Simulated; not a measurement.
# Phonon frequencies of LiF at the zone-boundary point L from its elastic constants

## Problem

Elastic constants describe waves much longer than the spacing of the atoms. Someone who models heat transport in lithium fluoride also needs the frequencies at the short-wave end of the spectrum, and would like to know how far the elastic constants lead there.

Along [111] the rock-salt structure is a stack of equally spaced planes, alternately all fluorine and all lithium. Assume that only neighbouring planes are coupled. The data are computed, apart from the masses and constants. The starting structure for one or more of the runs came from the Crystallography Open Database.

| quantity | symbol | value | unit | origin |
| --- | --- | --- | --- | --- |
| elastic constant C₁₁, ions relaxed, 0 K | C_11 | 138.8 | GPa | computed [1] |
| elastic constant C₁₂, ions relaxed, 0 K | C_12 | 46.80 | GPa | computed [1] |
| elastic constant C₄₄, ions relaxed, 0 K | C_44 | 67.25 | GPa | computed [1] |
| cubic lattice constant | a | 3.9898 | Å | computed [1] |
| mass of F | M_1 | 18.998 | u | tabulated atomic mass (natural abundance) |
| mass of Li | M_2 | 6.94 | u | tabulated atomic mass (natural abundance) |

[1] Computed: unnamed code, DFT r2SCAN, scalar-relativistic, plane waves, PAW.

Constants: u = 1.6605×10⁻²⁷ kg; c = 2.9979×10⁸ m/s.

1. Find the frequencies of the chain of planes at the zone boundary L, and relate its spring to an elastic modulus.
2. Evaluate the longitudinal spring and the sound velocity along [111].
3. Find the two longitudinal frequencies and the lower transverse frequency at L.
4. Compare them with a full phonon calculation. What does the comparison say about coupling beyond neighbouring planes?

## Planes as a chain of two masses

For a wave along this threefold axis each plane moves rigidly, either along the axis or across it. The motion is then that of a linear chain with two planes a period. Let K be the spring between neighbouring planes, counted per primitive cell, and d their spacing. For amplitudes u₁ (fluorine) and u₂ (lithium), Newton's law gives

M₁ω²u₁ = 2Ku₁ − 2K cos(qd) u₂

M₂ω²u₂ = 2Ku₂ − 2K cos(qd) u₁

and hence

ω² = K(1/M₁ + 1/M₂) ± K√[(1/M₁ + 1/M₂)² − 4 sin²(qd)/(M₁M₂)]

The period is 2d, so L lies at q = π/2d. There the cosine vanishes, the two equations separate, and one sublattice rests while the other moves:

ω = √(2K/M₁) and ω = √(2K/M₂)

The heavier fluorine has the lower frequency.

A uniform strain ε stretches each spring by εd. The force Kεd acts on the area v/2d, where v is the cell volume, so the modulus is C = 2Kd²/v, or

K = Cv/2d²

Every ion is a centre of inversion, so the springs on its two sides stay equally stretched and the strain causes no extra shift of one sublattice against the other.

## Longitudinal stiffness and sound velocity

The geometry follows from the lattice constant:

d = a/(2√3) = 3.9898 Å/(2√3) = 1.152 Å

v = a³/4 = (3.9898 Å)³/4 = 15.88 Å³

The modulus for a longitudinal wave along [111] is

C_L = (C₁₁ + 2C₁₂ + 4C₄₄)/3 = (138.8 + 2 × 46.80 + 4 × 67.25)/3 GPa = 167.1 GPa

With 1 GPa = 10⁹ N/m² and 1 Å = 10⁻¹⁰ m, the spring is

K_L = (167.1×10⁹ × 15.88×10⁻³⁰)/[2 × (1.152×10⁻¹⁰)²] N/m = 99.98 N/m

The density is ρ = (M₁ + M₂)/v, which gives the sound velocity

v_L = √(C_L/ρ) = √[(167.1×10⁹ × 15.88×10⁻³⁰)/(25.94 × 1.6605×10⁻²⁷)] m/s = 7849 m/s

For small q the lower branch of the chain becomes ω = qd√[2K/(M₁ + M₂)]. Inserting K = Cv/2d² returns √(C/ρ) as its slope, as it must.

## Frequencies at L

Division by 2πc, with c = 2.9979×10¹⁰ cm/s, turns an angular frequency into a wavenumber. For the longitudinal modes,

ν̃_LA = √[2 × 99.98/(18.998 × 1.6605×10⁻²⁷)]/(2π × 2.9979×10¹⁰) cm⁻¹ = 422.7 cm⁻¹

ν̃_LO = √[2 × 99.98/(6.94 × 1.6605×10⁻²⁷)]/(2π × 2.9979×10¹⁰) cm⁻¹ = 699.3 cm⁻¹

For transverse motion the modulus is (C₁₁ − C₁₂ + C₄₄)/3:

(138.8 − 46.80 + 67.25)/3 GPa = 53.08 GPa

K_T = (53.08×10⁹ × 15.88×10⁻³⁰)/[2 × (1.152×10⁻¹⁰)²] N/m = 31.76 N/m

ν̃_TA = √[2 × 31.76/(18.998 × 1.6605×10⁻²⁷)]/(2π × 2.9979×10¹⁰) cm⁻¹ = 238.2 cm⁻¹

| step | symbol | value | unit |
| --- | --- | --- | --- |
| spacing of neighbouring planes | d | 1.152 | Å |
| volume of the primitive cell | v | 15.88 | Å³ |
| modulus of the longitudinal wave along [111] | C_L | 167.1 | GPa |
| longitudinal sound velocity | v_L | 7849 | m/s |
| longitudinal spring between neighbouring planes | K_L | 99.98 | N/m |
| longitudinal acoustic frequency at L | ν~_LA | 422.7 | cm⁻¹ |
| longitudinal optical frequency at L | ν~_LO | 699.3 | cm⁻¹ |
| transverse spring | K_T | 31.76 | N/m |
| transverse acoustic frequency at L | ν~_TA | 238.2 | cm⁻¹ |

## Comparison with the full phonon calculation

The reference is a linear-response calculation with the same density functional, r2SCAN, made directly at L. It tests the chain, not the functional.

All computed frequencies at L (computed: unnamed code, DFT r2SCAN, scalar-relativistic, plane waves, PAW):

| mode | frequency (cm⁻¹) |
| --- | --- |
| 1 | 220.9 |
| 2 | 220.9 |
| 3 | 301.0 |
| 4 | 301.0 |
| 5 | 391.4 |
| 6 | 612.5 |

The transverse modes come in degenerate pairs, so the two single modes are the longitudinal ones.

| quantity | by hand | reference | unit | hand value less reference |
| --- | --- | --- | --- | --- |
| lower longitudinal mode at L, against the phonon calculation at that wavevector | 422.7 | 391.4 (a) | cm⁻¹ | +31 (+8.0 %) |
| upper longitudinal mode at L, against the phonon calculation at that wavevector | 699.3 | 612.5 (a) | cm⁻¹ | +86.8 (+14.2 %) |
| lower transverse mode at L, against the phonon calculation at that wavevector | 238.2 | 220.9 (a) | cm⁻¹ | +17 (+7.8 %) |

(a) Full calculation, as in [1].

All three estimates are too high. The two kinds of run used nearly the same volume, which rules out a difference of density as the cause.

The runs behind the computed values (settings):

| task | program | k mesh | q mesh or supercell | cutoff | occupations | volume an atom (Å³) | gap on the mesh (eV) |
| --- | --- | --- | --- | --- | --- | --- | --- |
| elastic | unnamed code | 8×8×8 | none | 500 eV | gaussian 0.02 eV | 7.9390 | 10.33 |
| phonons by linear response | unnamed code | 12×12×12 | 4×4×4 | 500 eV | fixed | 7.9420 | 10.33 |

Nor can an error in C_L explain both longitudinal misses. The chain fixes the ratio of the upper to the lower frequency at √(M₁/M₂) = 1.65, whatever the elastic constants are. The full calculation gives a smaller ratio in both cases: roughly 1.6 for the longitudinal modes and only about 1.4 for the transverse ones. The upper transverse mode, which the chain would put near 390 cm⁻¹, is thus about 30 % too high, the worst failure of the four.

## What the misses say about more distant planes

Add springs K_F between successive fluorine planes, K_Li between successive lithium planes, and K₃ between third neighbours. Under strain they stretch by 2εd, 2εd and 3εd. Equating the elastic energy of a cell to that of its springs gives

Cv/d² = 2K + 4K_F + 4K_Li + 18K₃

The simple chain takes this whole sum for Mω² in both modes at L. The extended chain gives instead

fluorine mode: M₁ω² = 2K + 4K_F + 2K₃

lithium mode: M₂ω² = 2K + 4K_Li + 2K₃

The estimate of Mω² is therefore too large by 4K_Li + 16K₃ for fluorine and by 4K_F + 16K₃ for lithium. Both excesses are positive here, so on balance the springs beyond neighbouring planes are positive too. The lithium mode has the larger excess, so within this extended chain K_F exceeds K_Li. The force constants of the full calculation agree: nearest fluorine neighbours are coupled more stiffly than nearest lithium neighbours.

The elastic constants thus give all four distinct frequencies at L if only neighbouring planes are coupled. In LiF they are useful to about 8 % for the fluorine modes, but are a poor guide to the lithium modes.

## The limiting input

The frequencies vary as the square root of the modulus. More than half of C_L comes from C₄₄, so an error of, say, 5 % in C₄₄ would move the longitudinal frequencies by little more than 1 %. The transverse modulus depends mostly on C₁₁, and a 5 % error there moves the transverse frequencies by about 2 %. Both effects are smaller than the misses found, so the neglect of distant planes limits the estimate more than any input does.

Wall times in the study that this comes from, which may hold more runs than are used here (r2SCAN, LiF, 2 atoms, cutoff 500 eV), all on 4 threads of Arm Neoverse V1, shared host:

| run | k-mesh | q-mesh | wall time |
| --- | --- | --- | --- |
| cell relaxation | 12×12×12 | – | 5.1 s |
| DFPT phonons | 12×12×12 | 4×4×4 | 4.4 min |
| cell relaxation | 8×8×8 | – | 2.1 s |
| elastic constants | 8×8×8 | – | 3.6 s |
| cell relaxation | 6×6×6 | – | 1.7 s |
